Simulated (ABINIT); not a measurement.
# Beyond one shot: MgTe (F-43m), part 2 of 3

Aim: iterate the self-energy on MgTe (F-43m) and follow the gap from cycle to cycle.

ABINIT 10.8.3; LDA and many-body steps on it, plane waves. Known limits of the many-body steps: not at the basis limit; no spin-orbit coupling.

So far. Step 7 (evGW0, cycle 3): Against the cycle before, the gap moves by +0.011 eV.

### Step 8. evGW0, cycle 4

Level of this step: evGW0 on LDA, plane waves, norm-conserving pseudopotentials (ABINIT).

run.abi reads:

```
acell 3*1.0 Angstrom
rprim 
  0.000000000000 3.231998823900 3.231998823900
  3.231998823900 0.000000000000 3.231998823900
  3.231998823900 3.231998823900 0.000000000000
ntypat 2
znucl 12 52
natom 2
typat 1 2
xred 
  0.000000000000 0.000000000000 0.000000000000
  0.750000000000 0.750000000000 0.750000000000
pp_dirpath "pseudos"
pseudos "Mg.upf, Te.upf"
ecut 39
ngkpt 4 4 4
nshiftk 1
shiftk 0 0 0
kptopt 1
chksymbreak 0
istwfk *1
occopt 1
irdwfk 1
optdriver 4
nband 61
gwcalctyp 10
ecutsigx 39
symsigma 1
nkptgw 8
kptgw 
  0.0000000000 0.0000000000 0.0000000000
  0.2500000000 0.0000000000 0.0000000000
  0.5000000000 0.0000000000 0.0000000000
  0.2500000000 0.2500000000 0.0000000000
  0.5000000000 0.2500000000 0.0000000000
  -0.2500000000 0.2500000000 0.0000000000
  0.5000000000 0.5000000000 0.0000000000
  -0.2500000000 0.5000000000 0.2500000000
bdgw 
  15 24
  15 24
  15 24
  15 24
  15 24
  15 24
  15 24
  15 24
ecuteps 3.9
irdscr 1
ppmodel 1
irdqps 1
indata_prefix "in"
outdata_prefix "out"
tmpdata_prefix "tmp"
```

Run with:

```sh
$ OMP_NUM_THREADS=1 mpirun -n 8 abinit run.abi > log
```

Output:

```text
.Version 10.8.3 of ABINIT. v10.8.2 released Aug 2026.

 Symmetries : space group F-4 3 m (#216); Bravais cF (face-center cubic)
[... echo of the input left out ...]
== DATASET  1 ==================================================================
-   mpi_nproc: 8, omp_nthreads: 1 (-1 if OMP is not activated)

--- !DatasetInfo
iteration_state: {dtset: 1, }
dimensions: {natom: 2, nkpt: 8, mband: 61, nsppol: 1, nspinor: 1, nspden: 1, mpw: 5346, }
cutoff_energies: {ecut:  39.0, pawecutdg:  -1.0, }
[...]
.  kptgw no:  3; Maximum DeltaE = (   0.000   0.000) for band index:  7
[...]
.  kptgw no:  7; Maximum DeltaE = (   0.000   0.000) for band index: 10
.  kptgw no:  8; Maximum DeltaE = (  -0.001  -0.001) for band index: 10

== END DATASET(S) ==============================================================
================================================================================

 -outvars: echo values of variables after computation  --------
           etotal      0.0000000000E+00
            nband          61
             nkpt           8
          spgroup         216
 [... the other variables as echoed above ...]

 Calculation completed.
```

The job ended after 31 s (8 MPI ranks of Arm Neoverse V1, shared host; peak memory 2.7 GiB).

This step gave:

```yaml
quasiparticle_gap_on_the_mesh: 3.578 eV
gap_of_the_density_functional_on_the_mesh: 2.179 eV
k_of_the_valence_top: 0, 0, 0
k_of_the_conduction_bottom: 0, 0, 0
least_direct_quasiparticle_gap_on_the_computed_points: 3.578 eV
```

Against the cycle before, the gap moves by −0.001 eV.

### Step 9. Screening, 4×4×4 mesh, 61 bands, screening to 106.1 eV

This step: RPA screening on LDA, plane waves, norm-conserving pseudopotentials.

run.abi reads:

```
acell 3*1.0 Angstrom
rprim 
  0.000000000000 3.231998823900 3.231998823900
  3.231998823900 0.000000000000 3.231998823900
  3.231998823900 3.231998823900 0.000000000000
ntypat 2
znucl 12 52
natom 2
typat 1 2
xred 
  0.000000000000 0.000000000000 0.000000000000
  0.750000000000 0.750000000000 0.750000000000
pp_dirpath "pseudos"
pseudos "Mg.upf, Te.upf"
ecut 39
ngkpt 4 4 4
nshiftk 1
shiftk 0 0 0
kptopt 1
chksymbreak 0
istwfk *1
occopt 1
irdwfk 1
optdriver 3
nband 61
ecuteps 3.9
inclvkb 2
awtr 1
symchi 1
gwcalctyp 10
mbpt_sciss 1.309 eV
nqptdm 1
qptdm 
  0 0 0
indata_prefix "in"
outdata_prefix "out"
tmpdata_prefix "tmp"
```

Output:

```text
.Version 10.8.3 of ABINIT. v10.8.2 released Aug 2026.

 Symmetries : space group F-4 3 m (#216); Bravais cF (face-center cubic)
[... echo of the input left out ...]
== DATASET  1 ==================================================================
-   mpi_nproc: 8, omp_nthreads: 1 (-1 if OMP is not activated)

--- !DatasetInfo
iteration_state: {dtset: 1, }
dimensions: {natom: 2, nkpt: 8, mband: 61, nsppol: 1, nspinor: 1, nspden: 1, mpw: 5346, }
cutoff_energies: {ecut:  39.0, pawecutdg:  -1.0, }
electrons: {nelect:   3.40000000E+01, charge:   0.00000000E+00, occopt:   1.00000000E+00, tsmear:   1.00000000E-02, }

 SCREENING: Calculation of the susceptibility and dielectric matrices

 Based on a program developped by R.W. Godby, V. Olevano, G. Onida, and L. Reining.
 Incorporated in ABINIT by V. Olevano, G.-M. Rignanese, and M. Torrent.
.Using double precision arithmetic ; gwpc =  8

[... cell and pseudopotentials left out ...]
--------------------------------------------------------------------------------

 ==== K-mesh for the wavefunctions ====
 Number of points in the irreducible wedge :     8
[... list of points left out ...]
 Together with 24 symmetry operations and time-reversal symmetry
 yields    64 points in the full Brillouin Zone.

 ==== Q-mesh for the screening function ====
 Number of points in the irreducible wedge :     8
[... list of points left out ...]
 Together with 24 symmetry operations and time-reversal symmetry
 yields    64 points in the full Brillouin Zone.

 setmesh: FFT mesh size selected  =    32x   32x   32
          total number of points  =        32768

 vcoul_init : cutoff-mode = AUXILIARY_FUNCTION
 q-points for optical limit:   1
     1)      0.000010    0.000020    0.000030

 Dielectric matrix will be calculated only for some
 selected q points provided by the user through the input variables
 nqptdm and qptdm

- screening: taking advantage of time-reversal symmetry
- Maximum band index for partially occupied states nbvw = 17
- Remaining bands to be divided among processors   nbcw = 44
- Number of bands treated by each node ~5

 rdqps: reading QP wavefunctions of the previous step
        looking for file in_QPS
 file not found, 1st iteration initialized with KS eigenelements

 screening : performing a first self-consistency
 update of the energies in W by a scissor operator
 applying a scissor operator of [eV] :   1.309

 Number of electrons calculated from density =   34.0000; Expected =   34.0000
 average of density, n =  0.074617
 r_s =    1.4735
 omega_plasma =   26.3497 [eV]

 calculating chi0 at frequencies [eV] :
  1    0.000000E+00    0.000000E+00
  2    0.000000E+00    2.634966E+01

--------------------------------------------------------------------------------
  q-point number  1        q = ( 0.000000, 0.000000, 0.000000) [r.l.u.]
--------------------------------------------------------------------------------
[... chi0 elements left out ...]
 For q-point:  0.000010 0.000020 0.000030
  dielectric constant =   5.3279
  dielectric constant without local fields =   6.1499

  Average fulfillment of the sum rule on Im[epsilon] for q-point    1 :     33.92  [%]
[... wings left out ...]
== END DATASET(S) ==============================================================
================================================================================

 -outvars: echo values of variables after computation  --------
           etotal      0.0000000000E+00
            nband          61
             nkpt           8
          spgroup         216
 [... the other variables as echoed above ...]

 Calculation completed.
```

Elapsed: 3.9 s, on 8 MPI ranks; peak memory 1.2 GiB; 31 s of CPU time.

Numbers from this step:

| Property | Result |
| --- | --- |
| ε∞ with local fields, on this mesh, along the program's q direction | 5.328 |
| the same without local fields | 6.150 |
| plasma frequency | 26.35 eV |
| plane waves in the screening matrix | 169 |

This screening uses the functional's bands under a rigid shift, the mean opening of the cycle before.

### Step 10. Screening, 4×4×4 mesh, 61 bands, screening to 106.1 eV

This step: RPA screening on LDA from quasiparticle energies, plane waves, norm-conserving pseudopotentials.

Edit run.abi of step 9 so:

```diff
@@ -29,7 +29,13 @@
 symchi 1
+irdqps 1
 gwcalctyp 10
-mbpt_sciss 1.309 eV
-nqptdm 1
+nqptdm 7
 qptdm 
-  0 0 0
+  0.2500000000 0.0000000000 0.0000000000
+  0.5000000000 0.0000000000 0.0000000000
+  0.2500000000 0.2500000000 0.0000000000
+  0.5000000000 0.2500000000 0.0000000000
+  -0.2500000000 0.2500000000 0.0000000000
+  0.5000000000 0.5000000000 0.0000000000
+  -0.2500000000 0.5000000000 0.2500000000
 indata_prefix "in"
```

mrgscr.stdin reads:

```
2
merged
q0_SCR
out_SCR
1
```

Run with:

```sh
$ OMP_NUM_THREADS=1 mpirun -n 8 abinit run.abi > log; mrgscr < mrgscr.stdin
```

Output:

```text
.Version 10.8.3 of ABINIT. v10.8.2 released Aug 2026.

 Symmetries : space group F-4 3 m (#216); Bravais cF (face-center cubic)
[... echo of the input left out ...]
== DATASET  1 ==================================================================
-   mpi_nproc: 8, omp_nthreads: 1 (-1 if OMP is not activated)

--- !DatasetInfo
iteration_state: {dtset: 1, }
dimensions: {natom: 2, nkpt: 8, mband: 61, nsppol: 1, nspinor: 1, nspden: 1, mpw: 5346, }
cutoff_energies: {ecut:  39.0, pawecutdg:  -1.0, }
[...]
q-point number  1        q = ( 0.250000, 0.000000, 0.000000) [r.l.u.]
--------------------------------------------------------------------------------
[... chi0 elements left out ...]
  Average fulfillment of the sum rule on Im[epsilon] for q-point    2 :     44.30  [%]

--------------------------------------------------------------------------------
  q-point number  2        q = ( 0.500000, 0.000000, 0.000000) [r.l.u.]
--------------------------------------------------------------------------------
[... chi0 elements left out ...]
  Average fulfillment of the sum rule on Im[epsilon] for q-point    3 :     39.28  [%]

 [... 5 further q-points ...]
```

Run time: 10 s. Hardware: 8 MPI ranks; peak memory 1.4 GiB; 82 s of CPU time.

Numbers from this step:

- plasma frequency: 26.35 eV
- plane waves in the screening matrix: 169

This screening reads the quasiparticle levels of the cycle before.

### Step 11. evGW, cycle 1

This step: evGW on LDA, plane waves, norm-conserving pseudopotentials.

Edit run.abi of step 10 so:

```diff
@@ -23,12 +23,10 @@
 irdwfk 1
-optdriver 3
+optdriver 4
 nband 61
-ecuteps 3.9
-inclvkb 2
-awtr 1
-symchi 1
-irdqps 1
 gwcalctyp 10
-nqptdm 7
-qptdm 
+ecutsigx 39
+symsigma 1
+nkptgw 8
+kptgw 
+  0.0000000000 0.0000000000 0.0000000000
   0.2500000000 0.0000000000 0.0000000000
@@ -40,2 +38,15 @@
   -0.2500000000 0.5000000000 0.2500000000
+bdgw 
+  15 24
+  15 24
+  15 24
+  15 24
+  15 24
+  15 24
+  15 24
+  15 24
+ecuteps 3.9
+irdscr 1
+ppmodel 1
+irdqps 1
 indata_prefix "in"
```

Run with:

```sh
$ OMP_NUM_THREADS=1 mpirun -n 8 abinit run.abi > log
```

Output:

```text
.Version 10.8.3 of ABINIT. v10.8.2 released Aug 2026.

 Symmetries : space group F-4 3 m (#216); Bravais cF (face-center cubic)
[... echo of the input left out ...]
== DATASET  1 ==================================================================
-   mpi_nproc: 8, omp_nthreads: 1 (-1 if OMP is not activated)

--- !DatasetInfo
iteration_state: {dtset: 1, }
dimensions: {natom: 2, nkpt: 8, mband: 61, nsppol: 1, nspinor: 1, nspden: 1, mpw: 5346, }
cutoff_energies: {ecut:  39.0, pawecutdg:  -1.0, }
[...]
.  kptgw no:  3; Maximum DeltaE = (   0.148   0.000) for band index:  9
[...]
.  kptgw no:  7; Maximum DeltaE = (   0.138  -0.000) for band index:  9
.  kptgw no:  8; Maximum DeltaE = (   0.192   0.001) for band index: 10

== END DATASET(S) ==============================================================
================================================================================

 -outvars: echo values of variables after computation  --------
           etotal      0.0000000000E+00
            nband          61
             nkpt           8
          spgroup         216
 [... the other variables as echoed above ...]

 Calculation completed.
```

It took 31 s on 8 MPI ranks; peak memory 2.7 GiB.

Numbers from this step:

```yaml
quasiparticle_gap_on_the_mesh: 3.822 eV
gap_of_the_density_functional_on_the_mesh: 2.179 eV
k_of_the_valence_top: 0, 0, 0
k_of_the_conduction_bottom: 0, 0, 0
least_direct_quasiparticle_gap_on_the_computed_points: 3.822 eV
```

Against G0W0 in ABINIT (4×4×4 mesh, 61 bands, screening to 106.1 eV, Godby-Needs plasmon pole), the gap moves by +0.418 eV.

### Step 12. Screening, 4×4×4 mesh, 61 bands, screening to 106.1 eV

This step: RPA screening on LDA, plane waves, norm-conserving pseudopotentials.

run.abi reads:

```
acell 3*1.0 Angstrom
rprim 
  0.000000000000 3.231998823900 3.231998823900
  3.231998823900 0.000000000000 3.231998823900
  3.231998823900 3.231998823900 0.000000000000
ntypat 2
znucl 12 52
natom 2
typat 1 2
xred 
  0.000000000000 0.000000000000 0.000000000000
  0.750000000000 0.750000000000 0.750000000000
pp_dirpath "pseudos"
pseudos "Mg.upf, Te.upf"
ecut 39
ngkpt 4 4 4
nshiftk 1
shiftk 0 0 0
kptopt 1
chksymbreak 0
istwfk *1
occopt 1
irdwfk 1
optdriver 3
nband 61
ecuteps 3.9
inclvkb 2
awtr 1
symchi 1
gwcalctyp 10
mbpt_sciss 1.580 eV
nqptdm 1
qptdm 
  0 0 0
indata_prefix "in"
outdata_prefix "out"
tmpdata_prefix "tmp"
```

Output:

```text
.Version 10.8.3 of ABINIT. v10.8.2 released Aug 2026.

 Symmetries : space group F-4 3 m (#216); Bravais cF (face-center cubic)
[... echo of the input left out ...]
== DATASET  1 ==================================================================
-   mpi_nproc: 8, omp_nthreads: 1 (-1 if OMP is not activated)

--- !DatasetInfo
iteration_state: {dtset: 1, }
dimensions: {natom: 2, nkpt: 8, mband: 61, nsppol: 1, nspinor: 1, nspden: 1, mpw: 5346, }
cutoff_energies: {ecut:  39.0, pawecutdg:  -1.0, }
[...]
[... chi0 elements left out ...]
 For q-point:  0.000010 0.000020 0.000030
  dielectric constant =   5.1435
  dielectric constant without local fields =   5.9173

  Average fulfillment of the sum rule on Im[epsilon] for q-point    1 :     34.23  [%]
[... wings left out ...]
== END DATASET(S) ==============================================================
================================================================================

 -outvars: echo values of variables after computation  --------
           etotal      0.0000000000E+00
            nband          61
             nkpt           8
          spgroup         216
 [... the other variables as echoed above ...]

 Calculation completed.
```

It took 3.9 s on 8 MPI ranks; peak memory 1.2 GiB; 31 s of CPU time.

This step gave:

```yaml
eps_infinity_with_local_fields_on_this_mesh_along_the_program_s_q_direction: 5.144
the_same_without_local_fields: 5.917
plasma_frequency: 26.35 eV
plane_waves_in_the_screening_matrix: 169
```

This screening uses the functional's bands under a rigid shift, the mean opening of the cycle before.

### Step 13. Screening, 4×4×4 mesh, 61 bands, screening to 106.1 eV

This step: RPA screening on LDA from quasiparticle energies, plane waves, norm-conserving pseudopotentials.

Edit run.abi of step 12 so:

```diff
@@ -29,7 +29,13 @@
 symchi 1
+irdqps 1
 gwcalctyp 10
-mbpt_sciss 1.580 eV
-nqptdm 1
+nqptdm 7
 qptdm 
-  0 0 0
+  0.2500000000 0.0000000000 0.0000000000
+  0.5000000000 0.0000000000 0.0000000000
+  0.2500000000 0.2500000000 0.0000000000
+  0.5000000000 0.2500000000 0.0000000000
+  -0.2500000000 0.2500000000 0.0000000000
+  0.5000000000 0.5000000000 0.0000000000
+  -0.2500000000 0.5000000000 0.2500000000
 indata_prefix "in"
```

mrgscr.stdin is that of step 10.

Run with:

```sh
$ OMP_NUM_THREADS=1 mpirun -n 8 abinit run.abi > log; mrgscr < mrgscr.stdin
```

Output:

```text
.Version 10.8.3 of ABINIT. v10.8.2 released Aug 2026.

 Symmetries : space group F-4 3 m (#216); Bravais cF (face-center cubic)
[... echo of the input left out ...]
== DATASET  1 ==================================================================
-   mpi_nproc: 8, omp_nthreads: 1 (-1 if OMP is not activated)

--- !DatasetInfo
iteration_state: {dtset: 1, }
dimensions: {natom: 2, nkpt: 8, mband: 61, nsppol: 1, nspinor: 1, nspden: 1, mpw: 5346, }
cutoff_energies: {ecut:  39.0, pawecutdg:  -1.0, }
[...]
q-point number  1        q = ( 0.250000, 0.000000, 0.000000) [r.l.u.]
--------------------------------------------------------------------------------
[... chi0 elements left out ...]
  Average fulfillment of the sum rule on Im[epsilon] for q-point    2 :     45.01  [%]

--------------------------------------------------------------------------------
  q-point number  2        q = ( 0.500000, 0.000000, 0.000000) [r.l.u.]
--------------------------------------------------------------------------------
[... chi0 elements left out ...]
  Average fulfillment of the sum rule on Im[epsilon] for q-point    3 :     39.68  [%]

 [... 5 further q-points ...]
```

Elapsed: 10 s, on 8 MPI ranks; peak memory 1.4 GiB.

This step gave:

```
plasma frequency                    : 26.35 eV
plane waves in the screening matrix : 169
```

This screening reads the quasiparticle levels of the cycle before.

### Step 14. evGW, cycle 2

This step: evGW on LDA, plane waves, norm-conserving pseudopotentials.

Edit run.abi of step 13 so:

```diff
@@ -23,12 +23,10 @@
 irdwfk 1
-optdriver 3
+optdriver 4
 nband 61
-ecuteps 3.9
-inclvkb 2
-awtr 1
-symchi 1
-irdqps 1
 gwcalctyp 10
-nqptdm 7
-qptdm 
+ecutsigx 39
+symsigma 1
+nkptgw 8
+kptgw 
+  0.0000000000 0.0000000000 0.0000000000
   0.2500000000 0.0000000000 0.0000000000
@@ -40,2 +38,15 @@
   -0.2500000000 0.5000000000 0.2500000000
+bdgw 
+  15 24
+  15 24
+  15 24
+  15 24
+  15 24
+  15 24
+  15 24
+  15 24
+ecuteps 3.9
+irdscr 1
+ppmodel 1
+irdqps 1
 indata_prefix "in"
```

Run with:

```sh
$ OMP_NUM_THREADS=1 mpirun -n 8 abinit run.abi > log
```

Output:

```text
.Version 10.8.3 of ABINIT. v10.8.2 released Aug 2026.

 Symmetries : space group F-4 3 m (#216); Bravais cF (face-center cubic)
[... echo of the input left out ...]
== DATASET  1 ==================================================================
-   mpi_nproc: 8, omp_nthreads: 1 (-1 if OMP is not activated)

--- !DatasetInfo
iteration_state: {dtset: 1, }
dimensions: {natom: 2, nkpt: 8, mband: 61, nsppol: 1, nspinor: 1, nspden: 1, mpw: 5346, }
cutoff_energies: {ecut:  39.0, pawecutdg:  -1.0, }
[...]
.  kptgw no:  3; Maximum DeltaE = (   0.017   0.000) for band index:  8
[...]
.  kptgw no:  7; Maximum DeltaE = (  -0.010   0.000) for band index:  6
.  kptgw no:  8; Maximum DeltaE = (   0.017   0.000) for band index:  8

== END DATASET(S) ==============================================================
================================================================================

 -outvars: echo values of variables after computation  --------
           etotal      0.0000000000E+00
            nband          61
             nkpt           8
          spgroup         216
 [... the other variables as echoed above ...]

 Calculation completed.
```

Run time: 31 s. Hardware: 8 MPI ranks; peak memory 2.7 GiB.

This step gave:

* quasiparticle gap on the mesh: 3.852 eV
* gap of the density functional on the mesh: 2.179 eV
* k of the valence top: 0, 0, 0
* k of the conduction bottom: 0, 0, 0
* least direct quasiparticle gap on the computed points: 3.852 eV

Against the cycle before, the gap moves by +0.030 eV.

### Step 15. Screening, 4×4×4 mesh, 61 bands, screening to 106.1 eV

This step: RPA screening on LDA, plane waves, norm-conserving pseudopotentials.

run.abi reads:

```
acell 3*1.0 Angstrom
rprim 
  0.000000000000 3.231998823900 3.231998823900
  3.231998823900 0.000000000000 3.231998823900
  3.231998823900 3.231998823900 0.000000000000
ntypat 2
znucl 12 52
natom 2
typat 1 2
xred 
  0.000000000000 0.000000000000 0.000000000000
  0.750000000000 0.750000000000 0.750000000000
pp_dirpath "pseudos"
pseudos "Mg.upf, Te.upf"
ecut 39
ngkpt 4 4 4
nshiftk 1
shiftk 0 0 0
kptopt 1
chksymbreak 0
istwfk *1
occopt 1
irdwfk 1
optdriver 3
nband 61
ecuteps 3.9
inclvkb 2
awtr 1
symchi 1
gwcalctyp 10
mbpt_sciss 1.611 eV
nqptdm 1
qptdm 
  0 0 0
indata_prefix "in"
outdata_prefix "out"
tmpdata_prefix "tmp"
```

Output:

```text
.Version 10.8.3 of ABINIT. v10.8.2 released Aug 2026.

 Symmetries : space group F-4 3 m (#216); Bravais cF (face-center cubic)
[... echo of the input left out ...]
== DATASET  1 ==================================================================
-   mpi_nproc: 8, omp_nthreads: 1 (-1 if OMP is not activated)

--- !DatasetInfo
iteration_state: {dtset: 1, }
dimensions: {natom: 2, nkpt: 8, mband: 61, nsppol: 1, nspinor: 1, nspden: 1, mpw: 5346, }
cutoff_energies: {ecut:  39.0, pawecutdg:  -1.0, }
[...]
[... chi0 elements left out ...]
 For q-point:  0.000010 0.000020 0.000030
  dielectric constant =   5.1235
  dielectric constant without local fields =   5.8921

  Average fulfillment of the sum rule on Im[epsilon] for q-point    1 :     34.27  [%]
[... wings left out ...]
== END DATASET(S) ==============================================================
================================================================================

 -outvars: echo values of variables after computation  --------
           etotal      0.0000000000E+00
            nband          61
             nkpt           8
          spgroup         216
 [... the other variables as echoed above ...]

 Calculation completed.
```

Elapsed: 4 s, on 8 MPI ranks; peak memory 1.2 GiB; 31 s of CPU time.

Numbers from this step:

```yaml
eps_infinity_with_local_fields_on_this_mesh_along_the_program_s_q_direction: 5.123
the_same_without_local_fields: 5.892
plasma_frequency: 26.35 eV
plane_waves_in_the_screening_matrix: 169
```

This screening uses the functional's bands under a rigid shift, the mean opening of the cycle before.

(Part 2 of 3 ends here.)

[Paths, hosts, dates, memory and timing lines, banners, echoed tables and standing remarks are left out of the program output.]

[Logs are printed without paths, hosts, clocks, repeated set-up lines and the standing remarks that a program may print on its own settings, such as how far it seeks lower states.]

[Runs of the session that timed out or met a known fault of the program may be left out.]

[Hosts, paths, dates, database ids (printed as entryN), source tags and the programs' standing remarks are cut or masked in the printed files.]

[G0W0 gaps are taken among the corrected bands and points alone; a level outside them can change the order at an edge.]

[Where the unnamed code stands beside ABINIT at settings called matched, ABINIT's density can come from a denser mesh and the files from another edition; pairs whose starting gaps differed by over 0.03 eV were left out, so agreement reads better than it is.]
